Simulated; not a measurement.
# Preparing Li9S3N (Pm-3m) as a host crystal

Aim: the runs on the perfect crystal Li9S3N (Pm-3m) that a defect calculation needs first.

Program: an electronic-structure code. Level of theory: plane-wave PAW DFT, PBEsol; single point of the host's primitive cell on a dense mesh, in the first sound run; inputs show where later runs differ. Results are calculated unless marked as measured.

This is a report of a sequence of runs, with most program output left out.

## (1) Set-up

It takes space group Pm-3m (No. 221, cubic). The conventional cell has a = 5.455 Å, b = 5.455 Å, c = 5.455 Å, α = 90.00°, β = 90.00°, γ = 90.00°. Nearest to Li lie 1 N at 2.05 Å and 3 Li at 2.37 Å and 3 S at 2.48 Å. Nearest to Li lie 8 Li at 2.67 Å and 6 S at 2.73 Å. S has 10 Li at 2.48 to 2.73 Å nearest. Nearest to N lie 8 Li at 2.05 Å. Farther neighbours and most contacts between anions are not listed.

## (2) Primitive cell on a dense mesh

A dense mesh gives the host's converged energy, against which the supercell's sampling is tested.

dense/input.yaml

```yaml
crystal:
  lattice:
    - [5.4547280184, 0.0, 0.0]
    - [0.0, 5.4547280184, 0.0]
    - [0.0, 0.0, 5.4547280184]
  atoms:
    - { symbol: Li, position: [0.7830372633, 0.2169627367, 0.7830372633] }
    - { symbol: Li, position: [0.2169627367, 0.2169627367, 0.2169627367] }
    - { symbol: Li, position: [0.7830372633, 0.7830372633, 0.7830372633] }
    - { symbol: Li, position: [0.2169627367, 0.7830372633, 0.2169627367] }
    - { symbol: Li, position: [0.7830372633, 0.2169627367, 0.2169627367] }
    - { symbol: Li, position: [0.7830372633, 0.7830372633, 0.2169627367] }
    - { symbol: Li, position: [0.5, 0.5, 0.5] }
    - { symbol: Li, position: [0.2169627367, 0.7830372633, 0.7830372633] }
    - { symbol: Li, position: [0.2169627367, 0.2169627367, 0.7830372633] }
    - { symbol: S, position: [0.5, 0.5, 0.0] }
    - { symbol: S, position: [0.0, 0.5, 0.5] }
    - { symbol: S, position: [0.5, 0.0, 0.5] }
    - { symbol: "N", position: [0.0, 0.0, 0.0] }
basis:
  ecutwfc: 420
  xc_grid: 2
hamiltonian:
  xc: pbesol
kpoints:
  mp_grid: { grid: [5, 5, 5] }
scf:
  occupations: { method: fermi_dirac, width: 0.01 }
  max_iter: 80
```

Launch:

```
> dft run input.yaml --threads 4 --pin off --max-ram 7536MiB --backend cpu --events-out ev --progress --plain --runs-dir out
```

It took 2.6 s on 4 threads of Intel Xeon Platinum 8488C (Sapphire Rapids), shared host; peak memory 0.56 GiB.

## (3) Self-consistent run

This step: plane-wave PAW DFT, PBEsol; single point of the defect-free supercell, a test of its k-points.

System of this step: Li9S3N (Pm-3m). The cell holds 78 atoms: 54 Li, 18 S and 6 N. Its edges and angles: a = 12.197 Å, b = 7.714 Å, c = 10.909 Å, α = 90.0°, β = 90.0°, γ = 108.4°.

pristine.sampling/input.yaml

```yaml
crystal:
  lattice:
    - [10.9094560367, 5.4547280184, 0.0]
    - [-5.4547280184, 5.4547280184, 0.0]
    - [0.0, 0.0, 10.9094560367]
  atoms:
    - { symbol: Li, position: [0.0, 0.2169627367, 0.3915186316] }
    - { symbol: Li, position: [0.3333333333, 0.8836294034, 0.3915186316] }
    - { symbol: Li, position: [0.6666666667, 0.55029607, 0.3915186316] }
    - { symbol: Li, position: [0.1446418244, 0.0723209122, 0.1084813684] }
    - { symbol: Li, position: [0.4779751577, 0.7389875789, 0.1084813684] }
    - { symbol: Li, position: [0.8113084911, 0.4056542455, 0.1084813684] }
    - { symbol: Li, position: [0.1886915089, 0.5943457545, 0.3915186316] }
    - { symbol: Li, position: [0.5220248423, 0.2610124211, 0.3915186316] }
    - { symbol: Li, position: [0.8553581756, 0.9276790878, 0.3915186316] }
    - { symbol: Li, position: [0.0, 0.7830372633, 0.1084813684] }
    - { symbol: Li, position: [0.3333333333, 0.44970393, 0.1084813684] }
    - { symbol: Li, position: [0.6666666667, 0.1163705966, 0.1084813684] }
    - { symbol: Li, position: [0.0, 0.2169627367, 0.1084813684] }
    - { symbol: Li, position: [0.3333333333, 0.8836294034, 0.1084813684] }
    - { symbol: Li, position: [0.6666666667, 0.55029607, 0.1084813684] }
    - { symbol: Li, position: [0.1886915089, 0.5943457545, 0.1084813684] }
    - { symbol: Li, position: [0.5220248423, 0.2610124211, 0.1084813684] }
    - { symbol: Li, position: [0.8553581756, 0.9276790878, 0.1084813684] }
    - { symbol: Li, position: [0.0, 0.5, 0.25] }
    - { symbol: Li, position: [0.3333333333, 0.1666666667, 0.25] }
    - { symbol: Li, position: [0.6666666667, 0.8333333333, 0.25] }
    - { symbol: Li, position: [0.0, 0.7830372633, 0.3915186316] }
    - { symbol: Li, position: [0.3333333333, 0.44970393, 0.3915186316] }
    - { symbol: Li, position: [0.6666666667, 0.1163705966, 0.3915186316] }
    - { symbol: Li, position: [0.1446418244, 0.0723209122, 0.3915186316] }
    - { symbol: Li, position: [0.4779751577, 0.7389875789, 0.3915186316] }
    - { symbol: Li, position: [0.8113084911, 0.4056542455, 0.3915186316] }
    - { symbol: S, position: [0.0, 0.5, 0.0] }
    - { symbol: S, position: [0.3333333333, 0.1666666667, 0.0] }
    - { symbol: S, position: [0.6666666667, 0.8333333333, 0.0] }
    - { symbol: S, position: [0.1666666667, 0.3333333333, 0.25] }
    - { symbol: S, position: [0.5, 0.0, 0.25] }
    - { symbol: S, position: [0.8333333333, 0.6666666667, 0.25] }
    - { symbol: S, position: [0.1666666667, 0.8333333333, 0.25] }
    - { symbol: S, position: [0.5, 0.5, 0.25] }
    - { symbol: S, position: [0.8333333333, 0.1666666667, 0.25] }
    - { symbol: "N", position: [0.0, 0.0, 0.0] }
    - { symbol: "N", position: [0.3333333333, 0.6666666667, 0.0] }
    - { symbol: "N", position: [0.6666666667, 0.3333333333, 0.0] }
    - { symbol: Li, position: [0.0, 0.2169627367, 0.8915186316] }
    - { symbol: Li, position: [0.3333333333, 0.8836294034, 0.8915186316] }
    - { symbol: Li, position: [0.6666666667, 0.55029607, 0.8915186316] }
    - { symbol: Li, position: [0.1446418244, 0.0723209122, 0.6084813684] }
    - { symbol: Li, position: [0.4779751577, 0.7389875789, 0.6084813684] }
    - { symbol: Li, position: [0.8113084911, 0.4056542455, 0.6084813684] }
    - { symbol: Li, position: [0.1886915089, 0.5943457545, 0.8915186316] }
    - { symbol: Li, position: [0.5220248423, 0.2610124211, 0.8915186316] }
    - { symbol: Li, position: [0.8553581756, 0.9276790878, 0.8915186316] }
    - { symbol: Li, position: [0.0, 0.7830372633, 0.6084813684] }
    - { symbol: Li, position: [0.3333333333, 0.44970393, 0.6084813684] }
    - { symbol: Li, position: [0.6666666667, 0.1163705966, 0.6084813684] }
    - { symbol: Li, position: [0.0, 0.2169627367, 0.6084813684] }
    - { symbol: Li, position: [0.3333333333, 0.8836294034, 0.6084813684] }
    - { symbol: Li, position: [0.6666666667, 0.55029607, 0.6084813684] }
    - { symbol: Li, position: [0.1886915089, 0.5943457545, 0.6084813684] }
    - { symbol: Li, position: [0.5220248423, 0.2610124211, 0.6084813684] }
    - { symbol: Li, position: [0.8553581756, 0.9276790878, 0.6084813684] }
    - { symbol: Li, position: [0.0, 0.5, 0.75] }
    - { symbol: Li, position: [0.3333333333, 0.1666666667, 0.75] }
    - { symbol: Li, position: [0.6666666667, 0.8333333333, 0.75] }
    - { symbol: Li, position: [0.0, 0.7830372633, 0.8915186316] }
    - { symbol: Li, position: [0.3333333333, 0.44970393, 0.8915186316] }
    - { symbol: Li, position: [0.6666666667, 0.1163705966, 0.8915186316] }
    - { symbol: Li, position: [0.1446418244, 0.0723209122, 0.8915186316] }
    - { symbol: Li, position: [0.4779751577, 0.7389875789, 0.8915186316] }
    - { symbol: Li, position: [0.8113084911, 0.4056542455, 0.8915186316] }
    - { symbol: S, position: [0.0, 0.5, 0.5] }
    - { symbol: S, position: [0.3333333333, 0.1666666667, 0.5] }
    - { symbol: S, position: [0.6666666667, 0.8333333333, 0.5] }
    - { symbol: S, position: [0.1666666667, 0.3333333333, 0.75] }
    - { symbol: S, position: [0.5, 0.0, 0.75] }
    - { symbol: S, position: [0.8333333333, 0.6666666667, 0.75] }
    - { symbol: S, position: [0.1666666667, 0.8333333333, 0.75] }
    - { symbol: S, position: [0.5, 0.5, 0.75] }
    - { symbol: S, position: [0.8333333333, 0.1666666667, 0.75] }
    - { symbol: "N", position: [0.0, 0.0, 0.5] }
    - { symbol: "N", position: [0.3333333333, 0.6666666667, 0.5] }
    - { symbol: "N", position: [0.6666666667, 0.3333333333, 0.5] }
basis:
  ecutwfc: 420
  xc_grid: 2
hamiltonian:
  xc: pbesol
kpoints:
  mp_grid: { grid: [1, 1, 1] }
scf:
  occupations: { method: fermi_dirac, width: 0.01 }
  max_iter: 80
```

It took 2.1 s on 4 threads; peak memory 1.1 GiB.

Numbers from this step:

```
energy over dense mesh : 0.03818 eV/atom
```

## (4) Defect free supercell relaxed from its symmetric sites

This cell, the one that will hold the defects, is built from the relaxed host. Its coarser k-points can move the atoms a little, so it is relaxed from the symmetric sites, as the reference for the test of stability.

This step: plane-wave PAW DFT, PBEsol; relaxation of the defect-free supercell from its symmetric sites.

pristine.symmetric/input.yaml, as its differences from pristine.sampling/input.yaml of step 3:

```diff
@@ -94 +94,12 @@
   max_iter: 80
+output:
+  forces: true
+relax:
+  f_tol: 0.01
+  max_steps: 60
+  escape_saddle: false
+checkpoint:
+  write: "../pristine.symmetric.run"
+  compress: false
+  write_wavefunctions: false
+  write_every: 100000
```

It took 7.5 s on 4 threads; peak memory 1.1 GiB; 26 s of CPU time.

Step by step:

```csv
step,energy less that of the first step (eV),largest force component (eV/Å)
1,0.0000,0.0652
2,-0.0122,0.0248
3,-0.0153,0.0088
```

Forces are held to the 48 operations that the run works with; a distortion that breaks them can't arise in this run.

The atoms that moved most (Å):

```csv
atom,dx,dy,dz,length
Li42,-0.003,0.003,0.013,0.013
Li62,0.003,-0.003,0.013,0.013
Li3,-0.003,0.003,0.013,0.013
Li23,0.003,-0.003,0.013,0.013
Li15,-0.003,0.003,-0.013,0.013
Li11,0.003,-0.003,-0.013,0.013
Li54,-0.003,0.003,-0.013,0.013
Li50,0.003,-0.003,-0.013,0.013
```

## (5) Defect free supercell relaxed from displaced atoms

This step: plane-wave PAW DFT, PBEsol; relaxation of the defect-free supercell from random displacements, a test of the host's stability.

pristine.rattled/input.yaml, as its differences from pristine.symmetric/input.yaml of step 4:

```diff
@@ -98,6 +98,6 @@
   f_tol: 0.01
-  max_steps: 60
-  escape_saddle: false
+  max_steps: 120
+  random_displacement: { amplitude: 0.08, seed: 57 }
 checkpoint:
-  write: "../pristine.symmetric.run"
+  write: "../pristine.rattled.run"
   compress: false
```

Run time: 17 s. Hardware: 4 threads; peak memory 1.1 GiB; 60 s of CPU time.

The steps of the relaxation:

```csv
step,energy less that of the first step (eV),largest force component (eV/Å)
1,0.0000,0.7374
2,-0.8941,0.3790
3,-1.0998,0.0490
4,-1.1060,0.0130
5,-1.1021,0.0363
6,-1.1070,0.0082
```

Relaxation step 5 was tried and not accepted.

The atoms that moved most (Å, from the sites as typed, ahead of the random displacement, the mean shift of all atoms taken out):

```csv
atom,dx,dy,dz,length
Li61,0.005,-0.006,0.018,0.019
Li40,-0.005,0.007,0.017,0.019
Li64,-0.007,-0.007,-0.014,0.017
Li11,0.004,-0.007,-0.015,0.017
Li22,0.004,-0.004,0.016,0.017
Li48,0.006,0.007,-0.014,0.017
Li12,0.005,-0.005,-0.015,0.016
Li14,-0.004,0.005,-0.015,0.016
```

The relaxation ends 14 meV an atom lower than the displaced start, with a largest force component of 0.0082 eV/Å.

## (6) Outcome

```yaml
supercell_relaxed_in_its_symmetry_less_the_displaced_and_relaxed_one: 0.000 eV
energy_an_atom_at_the_zone_centre_alone_less_that_on_the_dense_mesh: 0.038 eV
```

In words: Step 4: From the first step to the last the energy fell by 0.015 eV, and the largest move was 0.013 Å (Li42 and 23 other atoms alike). Step 5: The energy fell by 1.107 eV from the randomly displaced start; against the sites as typed, Li61 ends farthest off, by 0.02 Å, once the mean shift is taken out. The displaced cell ends within 0.01 eV of the symmetric one relaxed in its symmetry, so no lower structure shows in this supercell. All at zero temperature.

[Logs are printed without paths, hosts, clocks, repeated set-up lines and the standing remarks that a program may print on its own settings, such as how far it seeks lower states.]

[Hosts, paths, dates, database ids (printed as entryN), source tags and the programs' standing remarks are cut or masked in the printed files.]

[Runs of the host that timed out are not shown.]

[For some hosts the program warned that the k-mesh of the response run may be too coarse for force constants and the static dielectric constant; such warnings are not always shown.]
